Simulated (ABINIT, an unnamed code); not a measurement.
# A GW chain in ABINIT: Li2HN (R3m), part 2 of 3

Aim: the G0W0 gap of Li2HN (R3m) on PBEsol, step by step.

ABINIT 10.8.3.22 (patched build); PBEsol and many-body steps on it, plane waves. Known limits of the many-body steps: not at the basis limit; coarse k mesh.

So far. Step 2 (Ground state): The gap is direct, at Γ.

## (3) Bands along the symmetry lines

Level of this step: DFT, PBEsol, plane waves, norm-conserving pseudopotentials (ABINIT).

The cheap functional maps the bands first; the places of the edges decide which points the dearer methods must see.

run.abi reads:

```
acell 3*1.0 Angstrom
rprim 
  1.801550854310 1.040125870694 3.032341226900
  -1.801550854310 1.040125870694 3.032341226900
  0.000000000000 -2.080251741389 3.032341226900
ntypat 3
znucl 3 1 7
natom 4
typat 1 1 2 3
xred 
  0.282210000000 0.282210000000 0.282210000000
  0.747246000000 0.747246000000 0.747246000000
  0.088517000000 0.088517000000 0.088517000000
  0.975026000000 0.975026000000 0.975026000000
pp_dirpath "pseudos"
pseudos "Li.upf, H.upf, N.upf"
ecut 36
iscf -2
irdden 1
kptopt 0
nkpt 59
kpt 
  0.00000000 0.00000000 0.00000000
  -0.06250000 -0.06250000 -0.06250000
  -0.12500000 -0.12500000 -0.12500000
  -0.18750000 -0.18750000 -0.18750000
  -0.25000000 -0.25000000 -0.25000000
  -0.31250000 -0.31250000 -0.31250000
  -0.37500000 -0.37500000 -0.37500000
  -0.43750000 -0.43750000 -0.43750000
  -0.50000000 -0.50000000 -0.50000000
  -0.50000000 -0.46813804 -0.53186197
  -0.50000000 -0.43627607 -0.56372393
  -0.50000000 -0.40441410 -0.59558590
  -0.50000000 -0.37255214 -0.62744786
  -0.50000000 -0.34069017 -0.65930983
  -0.50000000 -0.30882821 -0.69117179
  -0.50000000 -0.27696624 -0.72303376
  -0.50000000 -0.24510428 -0.75489572
  -0.24510428 0.24510428 -0.50000000
  -0.21446624 0.21446624 -0.50000000
  -0.18382821 0.18382821 -0.50000000
  -0.15319018 0.15319018 -0.50000000
  -0.12255214 0.12255214 -0.50000000
  -0.09191410 0.09191410 -0.50000000
  -0.06127607 0.06127607 -0.50000000
  -0.03063804 0.03063804 -0.50000000
  0.00000000 0.00000000 -0.50000000
  0.00000000 0.00000000 -0.43750000
  0.00000000 0.00000000 -0.37500000
  0.00000000 0.00000000 -0.31250000
  0.00000000 0.00000000 -0.25000000
  0.00000000 0.00000000 -0.18750000
  0.00000000 0.00000000 -0.12500000
  0.00000000 0.00000000 -0.06250000
  0.00000000 0.00000000 0.00000000
  0.00000000 0.04656902 -0.04656902
  0.00000000 0.09313803 -0.09313803
  0.00000000 0.13970705 -0.13970705
  0.00000000 0.18627607 -0.18627607
  0.00000000 0.23284509 -0.23284509
  0.00000000 0.27941410 -0.27941410
  0.00000000 0.32598312 -0.32598312
  0.00000000 0.37255214 -0.37255214
  -0.37255214 0.00000000 -0.62744786
  -0.38848312 0.00000000 -0.61151688
  -0.40441410 0.00000000 -0.59558589
  -0.42034509 0.00000000 -0.57965491
  -0.43627607 0.00000000 -0.56372393
  -0.45220705 0.00000000 -0.54779295
  -0.46813804 0.00000000 -0.53186197
  -0.48406902 0.00000000 -0.51593098
  -0.50000000 0.00000000 -0.50000000
  -0.43750000 0.00000000 -0.43750000
  -0.37500000 0.00000000 -0.37500000
  -0.31250000 0.00000000 -0.31250000
  -0.25000000 0.00000000 -0.25000000
  -0.18750000 0.00000000 -0.18750000
  -0.12500000 0.00000000 -0.12500000
  -0.06250000 0.00000000 -0.06250000
  0.00000000 0.00000000 0.00000000
istwfk *1
nband 13
nbdbuf 2
tolwfr 1e-08
nstep 40
prtwf 0
prtvol 0
indata_prefix "in"
outdata_prefix "out"
tmpdata_prefix "tmp"
```

Command:

```console
$ abinit run.abi > log
```

Numbers of over 12 decimals in the logs are rounded to 6 here.

What it wrote:

```text
.Version 10.8.3.22 of ABINIT. v10.8.2 released Aug 2026.

 Symmetries : space group R3 m (#160); Bravais hR (rhombohedral)
[... echo of the input left out ...]
== DATASET  1 ==================================================================
-   mpi_nproc: 1, omp_nthreads: -1 (-1 if OMP is not activated)

--- !DatasetInfo
iteration_state: {dtset: 1, }
dimensions: {natom: 4, nkpt: 59, mband: 13, nsppol: 1, nspinor: 1, nspden: 1, mpw: 2397, }
cutoff_energies: {ecut:  36.0, pawecutdg:  -1.0, }
electrons: {nelect:   1.20000000E+01, charge:   0.00000000E+00, occopt:   1.00000000E+00, tsmear:   1.00000000E-02, }

 Real(R)+Recip(G) space primitive vectors, cartesian coordinates (Bohr,Bohr^-1):
 R(1)=  3.4044377  1.9655530  5.7302944  G(1)=  0.1468671  0.0847938  0.0581704
 R(2)= -3.4044377  1.9655530  5.7302944  G(2)= -0.1468671  0.0847938  0.0581704
 R(3)=  0.0000000 -3.9311061  5.7302944  G(3)=  0.0000000 -0.1695876  0.0581704
 Unit cell volume ucvol=  2.3006913E+02 bohr^3
 Angles (23,13,12)=  5.86694919E+01  5.86694919E+01  5.86694919E+01 degrees

 getcut: wavevector=  0.0000  0.0000  0.0000  ngfft=  40  40  40
         ecut(hartree)=     36.000   => boxcut(ratio)=   2.13203

--- Pseudopotential description ------------------------------------------------
- Li Generated using ONCVPSP code by D. R. Hamann
-  3.00000   3.00000  180301                  znucl, zion, pspdat
12 -116133 1 -1 1944                          pspcod,pspxc,lmax,lloc,mmax
     nproj     2     2
  pspatm : epsatm=    2.60875052
         --- l  ekb(1:nproj) -->
             0   -4.855856   -1.482423
             1   -2.171544   -0.427615
 pspatm: atomic psp has been read  and splines computed

- H Generated using ONCVPSP code by D. R. Hamann
-  1.00000   1.00000  180301                  znucl, zion, pspdat
12 -116133 1 -1 1180                          pspcod,pspxc,lmax,lloc,mmax
     nproj     2     1
  pspatm : epsatm=    0.35585368
         --- l  ekb(1:nproj) -->
             0   -1.674911   -0.523609
             1   -0.494138
 pspatm: atomic psp has been read  and splines computed

- N Generated using ONCVPSP code by D. R. Hamann
-  7.00000   5.00000  180301                  znucl, zion, pspdat
12 -116133 1 -1 1058                          pspcod,pspxc,lmax,lloc,mmax
     nproj     2     2
  pspatm : epsatm=    5.26508482
         --- l  ekb(1:nproj) -->
[...]
pspatm: atomic psp has been read  and splines computed

--------------------------------------------------------------------------------

================================================================================
 prteigrs : about to open file out_EIG
 Non-SCF case, kpt    1 (  0.00000  0.00000  0.00000), residuals and eigenvalues=
  2.21E-09  1.22E-09  6.17E-09  7.02E-09  2.55E-09  2.21E-09  7.52E-10  9.70E-09
  3.50E-09  5.39E-09  8.92E-09  9.73E-06  3.23E-06
[...]
5.2883E-01
[...]
Non-SCF case, kpt   58 ( -0.06250  0.00000 -0.06250), residuals and eigenvalues=
[...]
5.9093E-01
 Non-SCF case, kpt   59 (  0.00000  0.00000  0.00000), residuals and eigenvalues=
[...]
-1.5718E+00 -1.5532E+00 -4.6941E-01 -7.3021E-02  4.9400E-02  4.9400E-02
  1.3791E-01  2.9872E-01  3.5912E-01  3.5912E-01  5.2063E-01  5.8293E-01
  5.8293E-01

--- !ResultsGS
iteration_state: {dtset: 1, }
comment   : Summary of ground state results
lattice_vectors:
- [  3.4044377,   1.9655530,   5.7302944, ]
- [ -3.4044377,   1.9655530,   5.7302944, ]
- [  0.0000000,  -3.9311061,   5.7302944, ]
lattice_lengths: [   6.94909,    6.94909,    6.94909, ]
lattice_angles: [ 58.669,  58.669,  58.669, ] # degrees, (23, 13, 12)
lattice_volume:   2.3006913E+02
convergence: {deltae:  0.000E+00, res2:  0.000E+00, residm:  9.987E-09, diffor:  0.000E+00, }
etotal    :  -2.52857772E+01
entropy   :   0.00000000E+00
fermie    :   4.93996043E-02
cartesian_stress_tensor: null
pressure_GPa: null
xred      :
- [  2.8221E-01,   2.8221E-01,   2.8221E-01, Li]
- [  7.4725E-01,   7.4725E-01,   7.4725E-01, Li]
- [  8.8517E-02,   8.8517E-02,   8.8517E-02,  H]
- [  9.7503E-01,   9.7503E-01,   9.7503E-01,  N]
cartesian_forces: null
force_length_stats: {min: null, max: null, mean: null, }

 Integrated electronic density in atomic spheres:
 ------------------------------------------------
 Atom  Sphere_radius  Integrated_density
[...]
================================================================================

 ----iterations are completed or convergence reached----

 Mean square residual over all n,k,spin=   40.678E-10; max=  99.874E-10
 reduced coordinates (array xred) for    4 atoms
[...]
0.088517000000      0.088517000000      0.088517000000
       0.975026000000      0.975026000000      0.975026000000

 cartesian coordinates (angstrom) at end:
    1      0.000000    -2.8e-13     2.567271
    2     -0.000000    -7.5e-13     6.797715
    3      0.000000    -9e-14     0.805241
    4     -0.000000    -9.7e-13     8.869835
 length scales=  1.889726125908  1.889726125908  1.889726125908 bohr
              =  1.000000000000  1.000000000000  1.000000000000 angstroms
 prteigrs : about to open file out_EIG
 Eigenvalues (hartree) for nkpt=  59  k points:
 kpt#   1, nband= 13, wtk=  1.00000, kpt=  0.0000  0.0000  0.0000 (reduced coord)
[...]
kpt#   2, nband= 13, wtk=  1.00000, kpt= -0.0625 -0.0625 -0.0625 (reduced coord)
[...]
kpt#   3, nband= 13, wtk=  1.00000, kpt= -0.1250 -0.1250 -0.1250 (reduced coord)
[...]
kpt#  58, nband= 13, wtk=  1.00000, kpt= -0.0625  0.0000 -0.0625 (reduced coord)
  -1.57182   -1.55321   -0.46887   -0.07562    0.04474    0.04694    0.14428    0.29946
   0.36175    0.36275    0.50239    0.55894    0.59093
 kpt#  59, nband= 13, wtk=  1.00000, kpt=  0.0000  0.0000  0.0000 (reduced coord)
  -1.57185   -1.55320   -0.46941   -0.07302    0.04940    0.04940    0.13791    0.29872
   0.35912    0.35912    0.52063    0.58293    0.58293

== END DATASET(S) ==============================================================
================================================================================

 -outvars: echo values of variables after computation  --------
            nband          13
             nkpt          59
          spgroup         160
 [... the other variables as echoed above ...]

 Calculation completed.
```

This step gave:

```yaml
gap: 2.408 eV
k_of_the_valence_top: 0, 0, 0
k_of_the_conduction_bottom: 0, 0, 0
least_direct_gap: 2.408 eV
```

The gap is 2.408 eV, as in the run before at this level.

The electronic bands at the labelled points (eV, zero at the top of the highest filled band; v1 is the highest filled band, c1 the lowest empty one):

```csv
point,v4,v3,v2,v1,c1,c2,c3,c4
Γ,-14.12,-3.33,0.00,0.00,2.41,6.78,8.43,8.43
halfway,-13.92,-4.77,-0.23,-0.23,3.91,7.25,8.80,8.80
T,-13.68,-5.90,-0.43,-0.43,5.62,7.23,8.48,8.48
halfway,-13.68,-5.57,-1.08,-0.86,4.99,7.53,8.76,9.53
H2,-13.70,-4.77,-1.92,-1.48,4.54,6.78,9.43,10.14
jump to H0,-13.70,-4.77,-1.92,-1.48,4.54,6.78,9.43,10.14
halfway,-13.78,-4.24,-2.33,-1.07,4.82,6.08,9.33,9.97
L,-13.83,-4.23,-2.23,-0.53,4.68,6.94,8.20,8.45
halfway,-13.98,-3.73,-1.42,-0.28,3.66,6.96,8.65,8.85
Γ,-14.12,-3.33,0.00,0.00,2.41,6.78,8.43,8.43
halfway,-13.94,-3.69,-1.83,-0.65,4.17,6.44,8.68,9.64
S0,-13.73,-4.49,-2.15,-1.35,3.88,7.26,9.85,10.29
jump to S2,-13.73,-4.49,-2.15,-1.35,3.88,7.26,9.85,10.29
halfway,-13.71,-4.67,-1.78,-1.44,3.12,7.70,9.98,10.41
F,-13.71,-4.73,-1.61,-1.43,2.77,7.70,10.20,10.58
halfway,-13.92,-4.13,-1.05,-0.79,3.56,7.05,9.06,9.40
Γ,-14.12,-3.33,0.00,0.00,2.41,6.78,8.43,8.43
```

The electronic bands as a text plot (rows in eV, shown from -8.0 to 8.4 only; labels by their first letter):

```
    8.1 |                      ++++
    7.4 |   ++++++++++++                           ++++++++++
    6.7 |+++            ++    +++++++++++++++++  ++          ++++
    6.0 |                 ++++                 ++
    5.3 |      +++++++
    4.6 |     +       +++++++++++++            ++++
    4.0 |    +                     ++        ++    +
    3.3 |   +                        +     ++       ++   ++++++
    2.6 |+++                          +++++           +++      ++
    1.9 |
    1.2 |
    0.5 |
   -0.1 |**********               ***********                 ***
   -0.8 |         *****     ******   **    * ****         ****
   -1.5 |             ******       **       ***  **********
   -2.2 |               ***********            ******
   -2.9 |
   -3.6 |***                        ************             ****
   -4.2 |   *            ***********            ****     ****
   -4.9 |    **        **                           *****
   -5.6 |      ********
   -6.3 |
   -7.0 |
   -7.7 |
         Γ       T     H|H     L        Γ         S|S F         Γ
```

## (4) Empty states on the mesh, 4×4×4 mesh, 33 bands

The sums over transitions need many empty states on a uniform mesh; this step solves for them.

run.abi reads:

```
acell 3*1.0 Angstrom
rprim 
  1.801550854310 1.040125870694 3.032341226900
  -1.801550854310 1.040125870694 3.032341226900
  0.000000000000 -2.080251741389 3.032341226900
ntypat 3
znucl 3 1 7
natom 4
typat 1 1 2 3
xred 
  0.282210000000 0.282210000000 0.282210000000
  0.747246000000 0.747246000000 0.747246000000
  0.088517000000 0.088517000000 0.088517000000
  0.975026000000 0.975026000000 0.975026000000
pp_dirpath "pseudos"
pseudos "Li.upf, H.upf, N.upf"
ecut 36
ngkpt 4 4 4
nshiftk 1
shiftk 0 0 0
kptopt 1
chksymbreak 0
iscf -2
irdden 1
istwfk *1
nband 33
nbdbuf 4
tolwfr 1e-09
nstep 60
prtvol 0
indata_prefix "in"
outdata_prefix "out"
tmpdata_prefix "tmp"
```

Command:

```console
$ abinit run.abi > log
```

What it wrote:

```text
.Version 10.8.3.22 of ABINIT. v10.8.2 released Aug 2026.

 Symmetries : space group R3 m (#160); Bravais hR (rhombohedral)
[... echo of the input left out ...]
== DATASET  1 ==================================================================
-   mpi_nproc: 1, omp_nthreads: -1 (-1 if OMP is not activated)

--- !DatasetInfo
iteration_state: {dtset: 1, }
dimensions: {natom: 4, nkpt: 13, mband: 33, nsppol: 1, nspinor: 1, nspden: 1, mpw: 2393, }
cutoff_energies: {ecut:  36.0, pawecutdg:  -1.0, }
electrons: {nelect:   1.20000000E+01, charge:   0.00000000E+00, occopt:   1.00000000E+00, tsmear:   1.00000000E-02, }

 Real(R)+Recip(G) space primitive vectors, cartesian coordinates (Bohr,Bohr^-1):
 R(1)=  3.4044377  1.9655530  5.7302944  G(1)=  0.1468671  0.0847938  0.0581704
 R(2)= -3.4044377  1.9655530  5.7302944  G(2)= -0.1468671  0.0847938  0.0581704
 R(3)=  0.0000000 -3.9311061  5.7302944  G(3)=  0.0000000 -0.1695876  0.0581704
 Unit cell volume ucvol=  2.3006913E+02 bohr^3
 Angles (23,13,12)=  5.86694919E+01  5.86694919E+01  5.86694919E+01 degrees

 getcut: wavevector=  0.0000  0.0000  0.0000  ngfft=  40  40  40
         ecut(hartree)=     36.000   => boxcut(ratio)=   2.13203

--- Pseudopotential description ------------------------------------------------
- Li Generated using ONCVPSP code by D. R. Hamann
-  3.00000   3.00000  180301                  znucl, zion, pspdat
12 -116133 1 -1 1944                          pspcod,pspxc,lmax,lloc,mmax
     nproj     2     2
  pspatm : epsatm=    2.60875052
         --- l  ekb(1:nproj) -->
             0   -4.855856   -1.482423
             1   -2.171544   -0.427615
 pspatm: atomic psp has been read  and splines computed

- H Generated using ONCVPSP code by D. R. Hamann
-  1.00000   1.00000  180301                  znucl, zion, pspdat
12 -116133 1 -1 1180                          pspcod,pspxc,lmax,lloc,mmax
     nproj     2     1
  pspatm : epsatm=    0.35585368
         --- l  ekb(1:nproj) -->
             0   -1.674911   -0.523609
             1   -0.494138
 pspatm: atomic psp has been read  and splines computed

- N Generated using ONCVPSP code by D. R. Hamann
-  7.00000   5.00000  180301                  znucl, zion, pspdat
12 -116133 1 -1 1058                          pspcod,pspxc,lmax,lloc,mmax
     nproj     2     2
  pspatm : epsatm=    5.26508482
         --- l  ekb(1:nproj) -->
[...]
pspatm: atomic psp has been read  and splines computed

--------------------------------------------------------------------------------

================================================================================
 prteigrs : about to open file out_EIG
 Non-SCF case, kpt    1 (  0.00000  0.00000  0.00000), residuals and eigenvalues=
  8.91E-10  1.75E-10  5.35E-11  1.18E-10  1.74E-10  3.13E-10  1.29E-10  2.76E-10
  3.85E-11  1.82E-10  3.31E-10  8.91E-11  2.93E-10  9.90E-11  1.82E-10  6.93E-10
  6.41E-11  9.61E-11  4.79E-10  4.82E-10  3.96E-10  3.68E-10  8.77E-10  2.51E-10
[...]
1.45E-04
 -1.5718E+00 -1.5532E+00 -4.6941E-01 -7.3021E-02  4.9400E-02  4.9400E-02
  1.3791E-01  2.9872E-01  3.5912E-01  3.5912E-01  5.2063E-01  5.8293E-01
  5.8293E-01  6.0025E-01  6.0025E-01  7.2779E-01  8.6037E-01  8.8420E-01
  8.8420E-01  9.0234E-01  1.1211E+00  1.3454E+00  1.3454E+00  1.4253E+00
  1.4253E+00  1.4434E+00  1.4434E+00  1.4824E+00  1.5174E+00  1.5937E+00
[...]
prteigrs : prtvol=0 or 1, do not print more k-points.

--- !ResultsGS
iteration_state: {dtset: 1, }
comment   : Summary of ground state results
lattice_vectors:
- [  3.4044377,   1.9655530,   5.7302944, ]
- [ -3.4044377,   1.9655530,   5.7302944, ]
- [  0.0000000,  -3.9311061,   5.7302944, ]
lattice_lengths: [   6.94909,    6.94909,    6.94909, ]
lattice_angles: [ 58.669,  58.669,  58.669, ] # degrees, (23, 13, 12)
lattice_volume:   2.3006913E+02
convergence: {deltae:  0.000E+00, res2:  0.000E+00, residm:  9.979E-10, diffor:  0.000E+00, }
etotal    :  -2.52857772E+01
entropy   :   0.00000000E+00
fermie    :   4.93996043E-02
cartesian_stress_tensor: null
pressure_GPa: null
xred      :
- [  2.8221E-01,   2.8221E-01,   2.8221E-01, Li]
- [  7.4725E-01,   7.4725E-01,   7.4725E-01, Li]
- [  8.8517E-02,   8.8517E-02,   8.8517E-02,  H]
- [  9.7503E-01,   9.7503E-01,   9.7503E-01,  N]
cartesian_forces: null
force_length_stats: {min: null, max: null, mean: null, }

 Integrated electronic density in atomic spheres:
 ------------------------------------------------
 Atom  Sphere_radius  Integrated_density
[...]
================================================================================

 ----iterations are completed or convergence reached----

 Mean square residual over all n,k,spin=   36.780E-11; max=  99.786E-11
 reduced coordinates (array xred) for    4 atoms
[...]
0.088517000000      0.088517000000      0.088517000000
       0.975026000000      0.975026000000      0.975026000000

 cartesian coordinates (angstrom) at end:
    1      0.000000    -2.8e-13     2.567271
    2     -0.000000    -7.5e-13     6.797715
    3      0.000000    -9e-14     0.805241
    4     -0.000000    -9.7e-13     8.869835
 length scales=  1.889726125908  1.889726125908  1.889726125908 bohr
              =  1.000000000000  1.000000000000  1.000000000000 angstroms
 prteigrs : about to open file out_EIG
 Eigenvalues (hartree) for nkpt=  13  k points:
 kpt#   1, nband= 33, wtk=  0.01563, kpt=  0.0000  0.0000  0.0000 (reduced coord)
[...]
0.86037    0.88420    0.88420    0.90234    1.12113    1.34539    1.34539    1.42527
   1.42527    1.44335    1.44335    1.48238    1.51737    1.59375    1.59375    1.71479
   1.75002
 prteigrs : prtvol=0 or 1, do not print more k-points.

== END DATASET(S) ==============================================================
================================================================================

 -outvars: echo values of variables after computation  --------
            nband          33
             nkpt          13
          spgroup         160
 [... the other variables as echoed above ...]

 Calculation completed.
```

Numbers from this step:

```yaml
gap: 2.408 eV
k_of_the_valence_top: 0, 0, 0
k_of_the_conduction_bottom: 0, 0, 0
least_direct_gap: 2.408 eV
k_points_computed: 13
lowest_point_of_the_top_converged_band_above_the_valence_top: 37.80 eV
```

On this mesh the gap is 2.408 eV.

(Continued in part 3 of 3.)

[Paths, hosts, dates, memory and timing lines, banners, echoed tables and standing remarks are left out of the program output.]

[Logs are printed without paths, hosts, clocks, repeated set-up lines and the standing remarks that a program may print on its own settings, such as how far it seeks lower states.]

[Runs of the session that timed out or met a known fault of the program may be left out.]

[Hosts, paths, dates, database ids (printed as entryN), source tags and the programs' standing remarks are cut or masked in the printed files.]

[G0W0 gaps are taken among the corrected bands and points alone; a level outside them can change the order at an edge.]

[Where the unnamed code stands beside ABINIT at settings called matched, ABINIT's density can come from a denser mesh and the files from another edition; pairs whose starting gaps differed by over 0.03 eV were left out, so agreement reads better than it is.]
